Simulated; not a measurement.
**The valence band of SrCdSiS4 as photoemission sees it**

Aim: the valence spectrum of SrCdSiS4 from He I to hard X-rays, and which orbitals make each feature. Spin–orbit coupling is left out of the bands unless a step names it.

Method: DFT, r2SCAN, plane-wave PAW, default files, scalar-relativistic, in the first sound run; inputs show where later runs differ.

Experimental background.

“Rational design via dual-site aliovalent substitution leads to an outstanding IR nonlinear optical material with well-balanced comprehensive properties” (2022, pmc:9491097) reports for SrCdSiS4, orthorhombic layered, by UV-vis-NIR diffuse reflectance (polycrystalline sample from solid-state reaction): band gap (optical gap from diffuse reflectance (Kubelka-Munk)) 3.61 eV [powder absorption edge from Kubelka-Munk function; the gap is indirect according to the …].

Most raw output is cut from this account.

## 1. The starting structure

Symmetry: Ama2, No. 40, orthorhombic system. Conventional cell: a = 10.282 Å, b = 10.155 Å, c = 6.370 Å, α = 90.00°, β = 90.00°, γ = 90.00°. Cd has 4 S at 2.44 to 2.65 Å and 1 Si at 3.12 Å nearest. Sr has 8 S at 3.02 to 3.16 Å and 2 Si at 3.85 Å nearest. S has 1 Si at 2.11 Å and 1 Cd at 2.65 Å and 2 Sr at 3.14 Å nearest. Nearest to S lie 1 Si at 2.14 Å and 1 Cd at 2.44 Å and 2 Sr at 3.02 Å. S has 1 Si at 2.14 Å and 1 Cd at 2.59 Å and 2 Sr at 3.14 to 3.16 Å nearest. Si has 5 S at 2.11 to 3.85 Å and 2 Cd at 3.12 to 3.66 Å and 2 Sr at 3.85 Å nearest. Farther neighbours and most contacts between anions are not listed.

## 2. The base run

First the ground state, then the DOS by atom and shell, which the cross sections turn into spectra. The DOS is taken on a denser mesh than the density.

Input file input.yaml:

```yaml
crystal:
  lattice:
    - [10.2821, 0.0, 0.0]
    - [0.0, 5.07755, 3.18495]
    - [0.0, -5.07755, 3.18495]
  atoms:
    - { symbol: Cd, position: [0.25, 0.61211, 0.27383] }
    - { symbol: Cd, position: [0.75, 0.27383, 0.61211] }
    - { symbol: Sr, position: [0.5, 0.0, 0.0] }
    - { symbol: Sr, position: [0.0, 0.0, 0.0] }
    - { symbol: S, position: [0.25, 0.1958, 0.3282] }
    - { symbol: S, position: [0.75, 0.3282, 0.1958] }
    - { symbol: S, position: [0.25, 0.9147, 0.7091] }
    - { symbol: S, position: [0.75, 0.7091, 0.9147] }
    - { symbol: S, position: [0.9166, 0.9133, 0.4641] }
    - { symbol: S, position: [0.0834, 0.4641, 0.9133] }
    - { symbol: S, position: [0.5834, 0.9133, 0.4641] }
    - { symbol: S, position: [0.4166, 0.4641, 0.9133] }
    - { symbol: Si, position: [0.25, 0.2701, 0.7057] }
    - { symbol: Si, position: [0.75, 0.7057, 0.2701] }
kpoints:
  mp_grid: { grid: [2, 4, 4] }
  band_path:
    path:
      - [[0.0, 0.0, 0.0], [0.0, 0.5, -0.5], [0.0, 0.651636, -0.348364]]
      - [[0.0, 0.348364, 0.348364], [0.0, 0.0, 0.0], [0.5, 0.0, 0.0], [0.5, 0.348364, 0.348364]]
      - [[0.5, 0.651636, -0.348364], [0.5, 0.5, -0.5], [0.0, 0.5, -0.5]]
      - [[0.0, 0.0, 0.0], [0.0, 0.5, 0.0], [0.5, 0.5, 0.0]]
    npoints: 6
scf:
  occupations: { method: fermi_dirac, width: 0.02 }
  n_extra_bands: 32
hamiltonian:
  xc: r2scan
  pseudopotentials: { kind: paw }
output:
  forces: true
  stress: true
  dos:
    projected: true
    de: 0.05
    e_range: [-28, 12]
    nscf_kmesh: { grid: [4, 8, 8] }
  fatbands: true
```

The run is started by

```
dft run input.yaml --threads 4 --pin off --max-ram 8192MiB --backend cpu --events-out ev --progress --plain --runs-dir out
```

It took 3.9 min on 4 threads of Arm Neoverse V2, shared host; peak memory 2.4 GiB; 16 min of CPU time.

This step gave:

- free energy: -32189.8326 eV
- Fermi energy: 7.258 eV
- symmetry operations: 4
- pressure: 0.8328 GPa
- gap on the k-mesh: 3.274 eV
- zero of energy: valence-band maximum
- share of occupied states in no projected shell: 0.0125 of the occupied states in the window
- gap on the path: 3.274 eV
- least direct gap on the path: 3.348 eV
- valence top on path: 0 eV

Electronic bands along the path, in eV, zero at the valence-band maximum; v1 is the highest filled band, c1 the lowest empty one:

```
     point     v4     v3     v2     v1    c1    c2    c3    c4
         Γ  -0.58  -0.55  -0.46  -0.38  3.31  4.02  4.27  4.57
   halfway  -0.75  -0.68  -0.43  -0.26  3.58  3.87  4.36  4.66
         Y  -0.34  -0.33  -0.11   0.00  3.35  4.00  4.39  4.70
   halfway  -0.37  -0.37  -0.13  -0.09  3.51  3.79  4.42  4.69
        F0  -0.52  -0.48  -0.34  -0.22  3.60  3.90  3.98  4.65
jump to Δ0  -0.52  -0.48  -0.34  -0.22  3.60  3.90  3.98  4.65
   halfway  -0.97  -0.74  -0.53  -0.38  3.54  3.55  4.57  4.62
         Γ  -0.58  -0.55  -0.46  -0.38  3.31  4.02  4.27  4.57
   halfway  -0.60  -0.57  -0.57  -0.53  3.48  3.97  4.40  4.50
         Z  -0.75  -0.75  -0.56  -0.56  3.79  3.79  4.42  4.42
   halfway  -0.78  -0.78  -0.55  -0.55  3.53  3.53  4.78  4.78
        B0  -0.55  -0.55  -0.39  -0.39  3.71  3.71  4.35  4.35
jump to G0  -0.55  -0.55  -0.39  -0.39  3.71  3.71  4.35  4.35
   halfway  -0.56  -0.56  -0.19  -0.19  3.73  3.73  4.63  4.63
         T  -0.56  -0.56  -0.13  -0.13  3.74  3.74  4.70  4.70
   halfway  -0.41  -0.35  -0.21  -0.04  3.49  3.92  4.51  4.66
         Y  -0.34  -0.33  -0.11   0.00  3.35  4.00  4.39  4.70
 jump to Γ  -0.58  -0.55  -0.46  -0.38  3.31  4.02  4.27  4.57
   halfway  -0.91  -0.72  -0.52  -0.33  3.47  3.74  4.62  4.71
         S  -0.84  -0.69  -0.55  -0.41  3.27  3.88  4.40  4.59
   halfway  -0.86  -0.68  -0.53  -0.41  3.34  3.89  4.39  4.50
         R  -0.91  -0.67  -0.51  -0.42  3.40  3.90  4.32  4.51
```

Of the projections kept (Cd s, Cd d, Sr s, S s, S p, Si s, Si p, not projected), the largest for each band there; the rest of the weight can lie on other orbitals:

```
point        v4        v3        v2        v1                  c1         c2                  c3                  c4
    Γ  S p 0.96  S p 0.96  S p 0.93  S p 0.95           Cd s 0.38  Cd s 0.32  not projected 0.78            S p 0.26
    Y  S p 0.92  S p 0.96  S p 0.96  S p 0.94  not projected 0.36  Cd s 0.35  not projected 0.40  not projected 0.32
   F0  S p 0.93  S p 0.95  S p 0.93  S p 0.95           Cd s 0.37  Cd s 0.36  not projected 0.39  not projected 0.34
   Δ0  S p 0.93  S p 0.95  S p 0.93  S p 0.95           Cd s 0.37  Cd s 0.36  not projected 0.39  not projected 0.34
    Γ  S p 0.96  S p 0.96  S p 0.93  S p 0.95           Cd s 0.38  Cd s 0.32  not projected 0.78            S p 0.26
    Z  S p 0.92  S p 0.92  S p 0.96  S p 0.96           Cd s 0.44  Cd s 0.44  not projected 0.63  not projected 0.63
```

The DOS has structure finer than the step of the table below, so its rows give means over 1 eV, whole bins alone (the curve runs from -18.1 to 8.95 eV). Peaks (eV: height): total -16.5: 102, -12.1: 28.2, -7.7: 77.7, -0.5: 20.8; S 3p -1.8: 13.4, -1.4: 15.6, -0.7: 15.0, -0.5: 19.5; Cd 4d -7.7: 73.3; S 3s -13.7: 11.3, -12.1: 22.7; Si 3p -12.1: 3.77, -3.9: 2.65, 4.7: 2.34, 5.3: 2.41.

* holds the states left over by the projection beside any projected weight of its own, shared among the starred shells. DOS against E, zero at the valence-band maximum; means over each step; 7 of 12 lines; values in states/eV/cell:

```
E (eV)  total     S 3p    Cd 4d     S 3s    Si 3p    Cd 5s    Si 3s
   -17   9.26   0.0944   7.5e-4    0.118   0.0252  0.00675   0.0127
   -16   2.74   0.0273   1.8e-4   0.0232  0.00563  0.00128  0.00166
   -15      0        0        0        0        0        0        0
   -14   4.00    0.254   0.0338     2.36   0.0154    0.102    0.996
   -13  0.582  0.00564   0.0149    0.433   0.0845   0.0206  0.00330
   -12   11.4   0.0784    0.284     9.04     1.58    0.119   0.0256
   -11      0        0        0        0        0        0        0
   -10      0        0        0        0        0        0        0
    -9      0        0        0        0        0        0        0
    -8   20.0    0.778     18.6    0.296    0.130  0.00691    0.112
    -7  0.202   0.0911  0.00756   0.0310   6.4e-4  0.00985   0.0530
    -6   3.80     1.61    0.358    0.813   0.0209   0.0959    0.801
    -5   1.31    0.842   0.0436   0.0821    0.201    0.116  0.00498
    -4   7.78     5.34    0.123    0.397     1.25    0.436   0.0265
    -3   7.46     5.42    0.102    0.359    0.881    0.380   0.0137
    -2   10.3     9.24    0.106    0.138    0.135   0.0830   0.0164
    -1   14.1     13.2    0.173   0.0749   0.0908   0.0391   0.0165
     0   3.04     2.86   0.0726  0.00689   0.0125  0.00517   9.5e-4
     1      0        0        0        0        0        0        0
     2      0        0        0        0        0        0        0
     3  0.847    0.200  0.00246   0.0334   0.0596    0.332   0.0391
     4   4.62     1.05  0.00782    0.194    0.412     1.21    0.302
     5   11.1     1.81  0.00883    0.491     1.77    0.446    0.733
     6   11.5     1.26  0.00678    0.335     1.74    0.197    0.219
     7   12.7    0.921  0.00423    0.190    0.860    0.117    0.128
     8   10.2    0.663  0.00260    0.114    0.512   0.0762   0.0883
```

Sums over each group's atoms; a table of it gives point samples, which can step over narrow peaks. Table of DOS of the group by E, zero at the valence-band maximum; 7 of 13 lines; values in states/eV:

```
E (eV)  Cd1: Cd 4d  S9: S 3p  S5: S 3p  S7: S 3p  S9: S 3s  Si13: Si 3p  S5: S 3s
   -15           0         0         0         0         0            0         0
   -14      0.0257    0.0959    0.0388    0.0477     0.829       0.0156     0.439
   -13           0         0         0         0         0            0         0
   -12       0.404    0.0514    0.0167    0.0150      7.77         1.81      2.09
   -11           0         0         0         0         0            0         0
   -10           0         0         0         0         0            0         0
    -9           0         0         0         0         0            0         0
    -8        10.4     0.265     0.234     0.514     0.239        0.135    0.0358
    -7           0         0         0         0         0            0         0
    -6       0.550     0.900     0.592     0.526     0.563       0.0291     0.285
    -5           0         0         0         0         0            0         0
    -4       0.164      3.49      1.55      1.96     0.270         1.69     0.119
    -3       0.113      2.78     0.977      1.73     0.187        0.896    0.0667
    -2       0.129      4.92      2.56      3.04    0.0633        0.154    0.0581
    -1       0.115      7.00      2.81      2.59    0.0231       0.0654    0.0172
     0      0.0148     0.218     0.185    0.0883    2.3e-4      0.00160    4.2e-4
     1           0         0         0         0         0            0         0
     2           0         0         0         0         0            0         0
     3           0         0         0         0         0            0         0
     4     0.00538     0.415     0.123     0.219    0.0444        0.246    0.0539
     5     0.00979      1.07     0.493     0.487     0.327         1.81     0.123
     6     0.00749     0.670     0.292     0.381     0.148         1.89    0.0983
     7     0.00383     0.429     0.217     0.191    0.0814        0.716    0.0509
     8     0.00245     0.337     0.143     0.135    0.0441        0.457    0.0247
```

Simulated valence spectra by photon energy, shown to 13 eV, since a deeper line would dwarf them at some energies; the 100 % can be that line's tail at the edge; this run's widths, added to any smearing of the DOS itself: Gaussian 0.35 eV, Lorentzian 0.1 eV. Intensity against binding energy, zero at the valence-band maximum; values in % of the maximum within 13 eV:

```
binding energy (eV)  21.2 eV   60 eV  400 eV  1486.7 eV  8047.8 eV
               -1.0    0.891  0.0494   0.111     0.0553     0.0700
               -0.5     1.77  0.0878   0.208     0.0959      0.109
                0.0     12.2   0.546    1.36      0.573      0.505
                0.5     88.9    3.78    9.67       3.96       3.35
                1.0     97.5    3.77    10.3       4.01       3.60
                1.5     97.6    3.76    10.3       4.08       4.22
                2.0     77.1    3.09    8.35       3.44       4.29
                2.5     36.5    1.59    4.23       1.94       4.10
                3.0     43.8    2.20    5.56       2.75       6.62
                3.5     47.8    2.50    6.19       3.04       6.76
                4.0     50.3    2.73    6.66       3.35       8.04
                4.5     24.6    1.53    3.52       1.96       5.36
                5.0     3.94   0.372   0.697      0.457       1.04
                5.5     1.58   0.322   0.477      0.400      0.790
                6.0     16.1    2.77    4.94       4.25       11.4
                6.5     12.8    2.17    3.81       3.24       8.69
                7.0     2.40    2.04    2.15       2.11       2.37
                7.5     38.7    48.7    48.6       48.7       46.8
                8.0     42.2    47.7    48.2       47.9       47.3
                8.5     2.28    2.40    2.45       2.44       2.51
                9.0    0.671   0.648   0.683      0.678      0.788
                9.5    0.371   0.327   0.364      0.363      0.512
               10.0    0.248   0.208   0.254      0.256      0.468
               10.5    0.183   0.159   0.225      0.232      0.569
               11.0    0.143   0.157   0.279      0.296      0.954
               11.5        -   0.331   0.766      0.832       3.30
               12.0        -    5.61    14.5       15.9       67.4
               12.5        -    4.37    11.5       12.5       54.1
```

Maxima picked by a test of local sharpness, so broad peaks and shoulders can be missing; peaks within 0.45 eV of a curve's cut are left out. Valence peaks, by row:

```
photon energy (eV)  binding energy (eV)  height (% of the maximum within 13 eV)  main shell  its share (%)
              21.2                7.721                                   80.74       Cd 4d          88.57
              21.2                6.221                                    24.9        S 3p           86.2
              21.2                3.871                                   54.17        S 3p          95.65
              21.2                3.271                                   52.11        S 3p          95.67
              21.2                1.371                                    99.5        S 3p          96.82
              21.2               0.7212                                     100        S 3p          97.08
                60                16.57                                   4.183       Sr 4p          94.28
                60                12.22                                   8.133        S 3s          75.57
                60                7.721                                     100       Cd 4d          99.42
                60                6.171                                   4.024       Cd 4d          55.73
               400                16.57                                   35.32       Sr 4p          98.13
               400                13.77                                   7.877        S 3s          72.76
               400                12.22                                   21.36        S 3s          88.76
               400                7.721                                     100       Cd 4d          98.33
               400                6.221                                   7.351       Cd 4d          29.83
               400                3.871                                   7.139        S 3p          73.44
               400                3.321                                   6.714        S 3p           75.1
               400               0.6712                                   10.76        S 3p          91.23
              1487                16.57                                   56.26       Sr 4p          98.97
              1487                13.77                                   8.543        S 3s          76.17
              1487                12.22                                   23.36        S 3s          92.16
              1487                7.721                                     100       Cd 4d          98.87
              1487                6.171                                   6.269       Cd 4d          35.58
              8048                16.57                                   179.7       Sr 4p          98.72
              8048                13.77                                   37.09        S 3s          78.78
              8048                12.22                                     100        S 3s          96.67
              8048                7.721                                    96.5       Cd 4d          96.04
              8048                6.221                                    17.4        S 3s          53.36
              8048                3.921                                    8.29        S 3s          39.37
              8048                3.271                                   7.353        S 3s          42.73
```

The intensity has structure finer than the step of the table below, so its rows give means over 1 eV, whole bins alone (the curve runs from -18.1 to 1.45 eV). Peaks (eV: height): S K-beta -1.2: 100.0; S K-beta, E along x -1.3: 112; S K-beta, E along y -1.0: 111; S K-beta, E along z -1.4: 79.4; S L2,3 -13.7: 26.5, -12.2: 99.6.

Shapes are the site's partial DOS without matrix elements, which overweights lines from ligand s bands. The intensity by emission energy less the core level's binding energy, zero at the valence-band maximum; means over each step; 7 of 10 lines; values in % of the unpolarised maximum:

```
emission energy less the core level's binding energy (eV)  S K-beta  S K-beta, E along x  S K-beta, E along y  S K-beta, E along z  S L2,3  Si K-beta  Si K-beta, E along x
                                                      -17     0.707                0.825                0.696                0.600   0.909       1.85                  1.80
                                                      -16     0.692                0.802                0.685                0.588   0.701       1.95                  1.88
                                                      -15     0.554                0.609                0.555                0.498   0.944       1.98                  1.65
                                                      -14      1.60                 1.82                 1.62                 1.35    18.3       5.61                  3.98
                                                      -13      1.21                 1.40                 1.15                 1.09    28.9       38.6                  26.3
                                                      -12     0.949                 1.13                0.784                0.932    70.5       78.1                  80.6
                                                      -11     0.708                0.711                0.671                0.743    3.70       13.6                  17.3
                                                      -10     0.905                0.815                0.888                 1.01   0.233       3.23                  3.46
                                                       -9      1.91                 1.46                 1.84                 2.44   0.249       2.89                  2.69
                                                       -8      5.73                 3.88                 5.54                 7.77    2.39       7.93                  7.76
                                                       -7      7.78                 5.84                 7.99                 9.50    2.62       5.27                  5.44
                                                       -6      12.4                 9.89                 12.7                 14.5    6.47       6.13                  4.75
                                                       -5      17.4                 15.4                 17.8                 19.0    1.35       28.0                  19.2
                                                       -4      44.5                 41.6                 39.0                 53.1    4.04       84.4                  92.1
                                                       -3      54.6                 52.5                 50.6                 60.7    3.51       64.4                  72.8
                                                       -2      79.8                 85.7                 82.4                 71.4    1.53       19.7                  19.1
                                                       -1      94.0                  104                  104                 73.5   0.782       9.45                  9.30
                                                        0      40.5                 45.4                 41.6                 34.6   0.147       3.42                  3.62
```

(Part 1 of 2 ends here.)

[Logs are printed without paths, hosts, clocks, repeated set-up lines and the standing remarks that a program may print on its own settings, such as how far it seeks lower states.]

[Hosts, paths, dates, database ids (printed as entryN), source tags and the programs' standing remarks are cut or masked in the printed files.]

[Maps of the electrostatic potential energy from the program leave out the sawtooth potential of an applied field or a dipole correction, so their vacuum need not be flat; work functions include it.]

[Peak lists hold at most the 14 tallest peaks of each spectrum; further lines can be left out.]
